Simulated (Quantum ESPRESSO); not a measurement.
# Bilayer AB-type graphene: surface electronic structure, part 6 of 7

Aim: the bands that angle-resolved photoemission would see on bilayer AB-type graphene, and the vacuum level.

What experiments report for this system:
- Band energy, crossing of 2p-pi and 2p-sigma bands, below Fermi level: 5.8 eV (UPS, He I; as-grown CVD bilayer on CuNi(111); UPS peak, not momentum resolved; band crossing assigned from literature; bilayer on metal substrate). “Chemically Induced Transformation of CVD-Grown Bilayer Graphene into Single Layer Diamond”, 2019, arxiv:1901.02131.
- Core-level shift, C 1s shift of bilayer relative to monolayer: -160 meV (synchrotron scanning photoelectron microscopy; exfoliated bilayer against CVD monolayer, both suspended; Difference of binding energies from different spots; lay 1L value has 0.05 eV uncertainty). “Intrinsic core level photoemission of suspended graphene”, 2018, arxiv:1807.11870.
- Band energy, splitting of the two pi bands at M, lower two branches (uncovered regions): 0.38 eV (ARPES; bilayer graphene on SiC half covered by 1H-TaSe2; 10 K; Lower two branches in a spectrum showing two sets of pi bands; assigned by comparison with as-grown graphene; doped by SiC substrate). “Controlling structure and interfacial interaction of monolayer TaSe2 on bilayer graphene”, 2024, pmc:11018566.

Quantum ESPRESSO 7.5; DFT, PBEsol, plane waves, ultrasoft GBRV pseudopotentials, scalar-relativistic.

So far, work function, upper face (eV): step 5 (planar potential and vacuum level) 4.33.

### Step 7. Bands by layer (continued)

A(k,E), middle over k along the path and E. Zero: Fermi level.

Ten even steps from '_' (0.000 eV⁻¹) to '@' (0.331 eV⁻¹), each cell a mean:
```
______--::__________--======--__________::==________________
______==______________......______________++..______________
____::::__________________________________====..____________
__..==______________________________________**++++==::..____
__----______________________________________::++****##**..__
::++____________________________________________......==**..
##::____________________________________________________--##
@@..____________________________________________________::@@
====__________________________________________________..++==
__==::______________________________________________..++==__
__::==________________________________________....--**==____
____==::____________________________________--**##**--______
____..==..______________..________________::++==--..________
______==--__________..........__________..++--______________
______::++..________..______....________====________________
________====..____..____________..____--++..________________
________..++--__..________________..::++--__________________
__________--++--..______________....++**..__________________
____________**++--______________::==**::..__________________
____________::##==--..________::==**--______________________
____________..--**====--::::====**==________________________
____________..__--**++----::==##==..________________________
```
Columns: k along the path (Å⁻¹) from 0 to 4.03; rows upwards: E (eV) from -7.7 to 3.7.

Peaks of A(k,E) at the labelled points: for each region the eleven nearest the zero at most, each over 6 % of that point's highest, and the highest may be left out; weight and spread sum the levels within three half widths or 0.3 eV, so near peaks share levels. Peaks of the spectral function:

| point | weight on | E (eV) | A (1/eV) | weight near the peak | rms spread of levels (eV) |
| --- | --- | --- | --- | --- | --- |
| K | total | 0 | 4.329 | 4 | 0.188 |
| K | top | 0 | 1.908 | 1.765 | 0.188 |
| K | middle | -0.02 | 0.514 | 0.47 | 0.183 |
| Γ | total | -7.3 | 1.605 | 1 | 0 |
| Γ | total | -2.98 | 6.369 | 4 | 0.003 |
| Γ | total | 3.42 | 1.824 | 2 | 0.249 |
| Γ | top | -7.3 | 0.705 | 0.439 | 0 |
| Γ | top | -2.98 | 3.143 | 1.974 | 0.003 |
| Γ | top | 3.42 | 0.633 | 0.726 | 0.248 |
| Γ | middle | -7.3 | 0.196 | 0.123 | 0 |
| Γ | middle | -2.98 | 0.083 | 0.052 | 0.003 |
| Γ | middle | 3.42 | 0.218 | 0.146 | 0.126 |
| M | total | -6.4 | 3.181 | 2 | 0.009 |
| M | total | -2.5 | 2.145 | 2 | 0.149 |
| M | total | -2.28 | 2.145 | 2 | 0.149 |
| M | total | 1.54 | 2.07 | 2 | 0.162 |
| M | total | 1.8 | 2.069 | 2 | 0.162 |
| M | top | -6.4 | 1.572 | 0.989 | 0.009 |
| M | top | -2.5 | 0.931 | 0.875 | 0.149 |
| M | top | -2.28 | 0.947 | 0.875 | 0.149 |
| M | top | 1.54 | 0.882 | 0.864 | 0.162 |
| M | top | 1.8 | 0.906 | 0.864 | 0.162 |
| M | middle | -6.4 | 0.038 | 0.023 | 0.009 |
| M | middle | -2.5 | 0.283 | 0.25 | 0.147 |
| M | middle | 1.54 | 0.307 | 0.273 | 0.159 |

States with weight above 0.08 nearest the zero at K of the zone, within the window kept, -8.0 to 4.0 eV (levels that the program groups as degenerate share a row):

| E (eV) | weight, total | weight, top | weight, middle |
| --- | --- | --- | --- |
| -0.26 | 1.00 | 0.43 | 0.15 |
| -0.01 | 1.00 | 0.44 | 0.12 |
| 0.01 | 1.00 | 0.45 | 0.12 |
| 0.27 | 1.00 | 0.46 | 0.08 |

States with weight above 0.08 nearest the zero at Γ of the zone, within the window kept, -8.0 to 4.0 eV (levels that the program groups as degenerate share a row):

| E (eV) | weight, total | weight, top | weight, middle |
| --- | --- | --- | --- |
| -7.29 | 1.00 | 0.44 | 0.12 |
| -2.99 | 1.00 | 0.48 | 0.01 |
| -2.98 | 1.00 | 0.49 | 0.01 |
| -2.98 | 1.00 | 0.51 | 0.01 |
| -2.98 | 1.00 | 0.50 | 0.01 |
| 3.41 | 1.00 | 0.34 | 0.14 |
| 3.91 | 1.00 | 0.39 | 0.01 |

States with weight above 0.08 nearest the zero at M of the zone, within the window kept, -8.0 to 4.0 eV (levels that the program groups as degenerate share a row):

| E (eV) | weight, total | weight, top | weight, middle |
| --- | --- | --- | --- |
| -6.42 | 1.00 | 0.49 | 0.01 |
| -6.40 | 1.00 | 0.50 | 0.01 |
| -2.54 | 1.00 | 0.43 | 0.14 |
| -2.24 | 1.00 | 0.45 | 0.11 |
| 1.51 | 1.00 | 0.42 | 0.16 |
| 1.84 | 1.00 | 0.44 | 0.11 |

### Step 8. Before relaxation: self-consistent run

The unrelaxed cell shows how much of the result comes from relaxation.

scf.in reads:

```
&control
  calculation = 'scf'
  prefix = 'pes'
  outdir = './tmp'
  pseudo_dir = './pp'
  tprnfor = .true.
/
&system
  ibrav = 0
  nat = 4
  ntyp = 1
  ecutwfc = 40.0
  ecutrho = 200.0
  occupations = 'smearing'
  nbnd = 16
  smearing = 'fd'
  degauss = 0.00367
/
&electrons
  conv_thr = 2.4e-08
  mixing_beta = 0.3
  electron_maxstep = 120
  mixing_mode = 'local-TF'
/
ATOMIC_SPECIES
C 12.0110 c_pbesol_v1.2.uspp.F.UPF
CELL_PARAMETERS angstrom
 2.456454649 -0.000000000 0.000000000
 1.228117091 2.127415769 0.000000000
 0.000000000 0.000000000 18.503481885
ATOMIC_POSITIONS crystal
C 0.185059276 0.185059276 0.594670882
C 0.518408531 0.518408531 0.594635655
C 0.509192325 0.509192325 0.405364345
C 0.842541579 0.842541579 0.405329118
K_POINTS automatic
18 18 1 0 0 0
```

Launch:

```console
OMP_NUM_THREADS=1 mpirun -n 4 pw.x -nk 4 -in scf.in > scf.out
```

Output:

```text
[banner, memory and clock lines left out]
Program PWSCF v.7.5 starts

          URL

     G-vector sticks info

     bravais-lattice index     =            0
     lattice parameter (alat)  =       4.6420  a.u.
     unit-cell volume          =     652.5461 (a.u.)^3
     number of atoms/cell      =            4
     number of atomic types    =            1
     number of electrons       =        16.00
     number of Kohn-Sham states=           16
     kinetic-energy cutoff     =      40.0000  Ry
     charge density cutoff     =     200.0000  Ry
     scf convergence threshold =      2.4E-08
     mixing beta               =       0.3000
     number of iterations used =            8  local-TF  mixing
     Exchange-correlation= SLA  PW   PSX  PSC
                           (   1   4  10   8   0   0   0)

     celldm(1)=   4.642027  celldm(2)=   0.000000  celldm(3)=   0.000000
     celldm(4)=   0.000000  celldm(5)=   0.000000  celldm(6)=   0.000000

     crystal axes: (cart. coord. in units of alat)
               a(1) = (   1.000000  -0.000000   0.000000 )
               a(2) = (   0.499955   0.866051   0.000000 )
               a(3) = (   0.000000   0.000000   7.532597 )

     reciprocal axes: (cart. coord. in units 2 pi/alat)
               b(1) = (  1.000000 -0.577281  0.000000 )
               b(2) = (  0.000000  1.154666 -0.000000 )
               b(3) = ( -0.000000  0.000000  0.132756 )

     PseudoPot. # 1 for C  read from file:
     ./pp/c_pbesol_v1.2.uspp.F.UPF
     Pseudo is Ultrasoft + core correction, Zval =  4.0
     Generated by new atomic code, or converted to UPF format
     Using radial grid of  721 points,  4 beta functions with:
                l(1) =   0
                l(2) =   0
                l(3) =   1
                l(4) =   1
     Q(r) pseudized with  8 coefficients,  rinner =    1.100   1.100   1.100

     atomic species   valence    mass     pseudopotential
     C                 4.00    12.01100     C ( 1.00)

     No symmetry found

   Cartesian axes

     site n.     atom                  positions (alat units)
         1        C      tau(   1) = (   0.2775806   0.1602708   4.4794159  )
         2        C      tau(   2) = (   0.7775895   0.4489684   4.4791505  )
         3        C      tau(   3) = (   0.7637656   0.4409867   3.0534461  )
         4        C      tau(   4) = (   1.2637746   0.7296842   3.0531807  )

     number of k points=   164  Fermi-Dirac smearing, width (Ry)=  0.0037

     Number of k-points >= 100: set verbosity='high' to print them.

     Dense  grid:    31237 G-vectors     FFT dimensions: (  24,  24, 160)

     Smooth grid:    22413 G-vectors     FFT dimensions: (  20,  20, 144)

     Initial potential from superposition of free atoms

     starting charge      15.9998, renormalised to      16.0000

     negative rho (up, down):  3.303E-04 0.000E+00
     Starting wfcs are   16 randomized atomic wfcs

     per-process dynamical memory:    48.0 Mb

     Self-consistent Calculation

     iteration #  1     ecut=    40.00 Ry     beta= 0.30
     Davidson diagonalization with overlap
     ethr =  1.00E-02,  avg # of iterations =  6.4

     negative rho (up, down):  2.429E-06 0.000E+00

     total energy              =     -46.01647653 Ry
     estimated scf accuracy    <       0.39865029 Ry

     iteration #  2     ecut=    40.00 Ry     beta= 0.30
     Davidson diagonalization with overlap
     ethr =  2.49E-03,  avg # of iterations =  1.8

     total energy              =     -45.86617157 Ry
     estimated scf accuracy    <       0.25821952 Ry

     iteration #  3     ecut=    40.00 Ry     beta= 0.30
     Davidson diagonalization with overlap
     ethr =  1.61E-03,  avg # of iterations =  3.8

     total energy              =     -45.90541439 Ry
     estimated scf accuracy    <       0.01521237 Ry

     iteration #  4     ecut=    40.00 Ry     beta= 0.30
     Davidson diagonalization with overlap
     ethr =  9.51E-05,  avg # of iterations =  7.1

     total energy              =     -45.90104014 Ry
     estimated scf accuracy    <       0.01622352 Ry

     iteration #  5     ecut=    40.00 Ry     beta= 0.30
     Davidson diagonalization with overlap
     ethr =  9.51E-05,  avg # of iterations =  3.5

     negative rho (up, down):  2.465E-03 0.000E+00

     total energy              =     -45.90248419 Ry
     estimated scf accuracy    <       0.00555151 Ry

     iteration #  6     ecut=    40.00 Ry     beta= 0.30
     Davidson diagonalization with overlap
     ethr =  3.47E-05,  avg # of iterations =  6.1

     negative rho (up, down):  7.718E-03 0.000E+00

     total energy              =     -45.89702549 Ry
     estimated scf accuracy    <       0.01656924 Ry

     iteration #  7     ecut=    40.00 Ry     beta= 0.30
     Davidson diagonalization with overlap
     ethr =  3.47E-05,  avg # of iterations =  2.4

     negative rho (up, down):  8.616E-03 0.000E+00

     total energy              =     -45.90061315 Ry
     estimated scf accuracy    <       0.00353667 Ry

     iteration #  8     ecut=    40.00 Ry     beta= 0.30
     Davidson diagonalization with overlap
     ethr =  2.21E-05,  avg # of iterations =  4.5

     negative rho (up, down):  7.650E-03 0.000E+00

     total energy              =     -45.90032032 Ry
     estimated scf accuracy    <       0.00248183 Ry

     iteration #  9     ecut=    40.00 Ry     beta= 0.30
     Davidson diagonalization with overlap
     ethr =  1.55E-05,  avg # of iterations =  2.0

     negative rho (up, down):  1.097E-03 0.000E+00

     total energy              =     -45.89959452 Ry
     estimated scf accuracy    <       0.00152825 Ry

     iteration # 10     ecut=    40.00 Ry     beta= 0.30
     Davidson diagonalization with overlap
     ethr =  9.55E-06,  avg # of iterations =  4.6

     negative rho (up, down):  5.997E-04 0.000E+00

     total energy              =     -45.89968976 Ry
     estimated scf accuracy    <       0.00007494 Ry

     iteration # 11     ecut=    40.00 Ry     beta= 0.30
     Davidson diagonalization with overlap
     ethr =  4.68E-07,  avg # of iterations =  4.0

     negative rho (up, down):  1.686E-04 0.000E+00

     total energy              =     -45.89970053 Ry
     estimated scf accuracy    <       0.00003875 Ry

     iteration # 12     ecut=    40.00 Ry     beta= 0.30
     Davidson diagonalization with overlap
     ethr =  2.42E-07,  avg # of iterations =  5.1

     negative rho (up, down):  1.163E-04 0.000E+00

     total energy              =     -45.89970601 Ry
     estimated scf accuracy    <       0.00000038 Ry

     iteration # 13     ecut=    40.00 Ry     beta= 0.30
     Davidson diagonalization with overlap
     ethr =  2.39E-09,  avg # of iterations =  3.8

     negative rho (up, down):  1.163E-04 0.000E+00

     total energy              =     -45.89970606 Ry
     estimated scf accuracy    <       0.00000018 Ry

     iteration # 14     ecut=    40.00 Ry     beta= 0.30
     Davidson diagonalization with overlap
     ethr =  1.11E-09,  avg # of iterations =  1.3

     negative rho (up, down):  1.217E-04 0.000E+00

     End of self-consistent calculation

     Number of k-points >= 100: set verbosity='high' to print the bands.

     the Fermi energy is    -0.2058 ev

!    total energy              =     -45.89970604 Ry
     estimated scf accuracy    <       0.00000002 Ry
     smearing contrib. (-TS)   =      -0.00006532 Ry
     internal energy E=F+TS    =     -45.89964073 Ry

     The total energy is F=E-TS. E is the sum of the following terms:
     one-electron contribution =    -453.60052585 Ry
     hartree contribution      =     230.45546408 Ry
     xc contribution           =     -14.43758484 Ry
     ewald contribution        =     191.68300588 Ry

     convergence has been achieved in  14 iterations

     negative rho (up, down):  1.217E-04 0.000E+00

     Forces acting on atoms (cartesian axes, Ry/au):

     atom    1 type  1   force =     0.00009163    0.00005280    0.00007312
     atom    2 type  1   force =    -0.00011210   -0.00006464    0.00046857
     atom    3 type  1   force =     0.00011330    0.00006530   -0.00046861
     atom    4 type  1   force =    -0.00009283   -0.00005346   -0.00007308

     Total force =     0.000712     Total SCF correction =     0.000265
     SCF correction compared to forces is large: reduce conv_thr to get better values

     XML data file, charge density, pseudopotentials, collected wavefunctions

                                        0.00s GPU  (    2822 calls)
```

Run time: 34 s. Hardware: 4 MPI ranks of Arm Neoverse V1, shared host; 2.3 min of CPU time.

Numbers from this step:

```
free energy  : -624.4973 eV
Fermi energy : -0.2058 eV
```

### Step 9. Before relaxation: planar potential

pp.x writes the bare plus Hartree potential and average.x takes its planar mean, whose flat part in the vacuum is the vacuum level.

pp.in reads:

```
&inputpp
  prefix = 'pes'
  outdir = './tmp'
  filplot = 'v.dat'
  plot_num = 11
/
```

average.in reads:

```
1
v.dat
1.0
400
3
3.779
```

Launch:

```console
OMP_NUM_THREADS=1 pp.x -in pp.in > pp.out
OMP_NUM_THREADS=1 average.x < average.in > average.out
```

Output:

```text
[banner, memory and clock lines left out]
Program POST-PROC v.7.5 starts

          URL

     ./tmp/pes.save/

     IMPORTANT: XC functional enforced from input :
     Exchange-correlation= PBESOL
                           (   1   4  10   8   0   0   0)
     Any further DFT definition will be discarded
     Please, verify this is what you really want

     G-vector sticks info

     negative rho (up, down):  1.217E-04 0.000E+00

     Calling punch_plot, plot_num =  11
     Writing data to file  v.dat
     Message from routine chdens:
     namelist plot not found or invalid, exiting
```

Elapsed: 1.2 s, on 1 MPI rank.

This step gave:

| Quantity | Value |
| --- | --- |
| work function, upper face | 4.324 eV |
| work function, lower face | 4.324 eV |

From the Fermi level. The planar mean, electrostatic potential by z:

| z (Å) | planar mean, electrostatic potential (eV) |
| --- | --- |
| 0.0 | 4.32 |
| 0.5 | 4.32 |
| 1.0 | 4.32 |
| 1.5 | 4.32 |
| 2.0 | 4.32 |
| 2.5 | 4.32 |
| 3.0 | 4.32 |
| 3.5 | 4.32 |
| 4.0 | 4.32 |
| 4.5 | 4.32 |
| 5.0 | 4.31 |
| 5.5 | 4.25 |
| 6.0 | 3.91 |
| 6.5 | 1.94 |
| 7.0 | -9.05 |
| 7.5 | -28.8 |
| 8.0 | -9.06 |
| 8.5 | 1.95 |
| 9.0 | 3.90 |
| 9.5 | 3.91 |
| 10.0 | 1.98 |
| 10.5 | -8.90 |
| 11.0 | -28.8 |
| 11.5 | -9.21 |
| 12.0 | 1.91 |
| 12.5 | 3.91 |
| 13.0 | 4.25 |
| 13.5 | 4.31 |
| 14.0 | 4.32 |
| 14.5 | 4.32 |
| 15.0 | 4.32 |
| 15.5 | 4.32 |
| 16.0 | 4.32 |
| 16.5 | 4.32 |
| 17.0 | 4.32 |
| 17.5 | 4.32 |
| 18.0 | 4.32 |

(Continued in part 7 of 7.)

[Logs are printed without paths, hosts, clocks, repeated set-up lines and the standing remarks that a program may print on its own settings, such as how far it seeks lower states.]

[Hosts, paths, dates, database ids (printed as entryN), source tags and the programs' standing remarks are cut or masked in the printed files.]

[Maps of the electrostatic potential energy from the unnamed code leave out the sawtooth potential of an applied field or a dipole correction, so their vacuum need not be flat; work functions include it.]
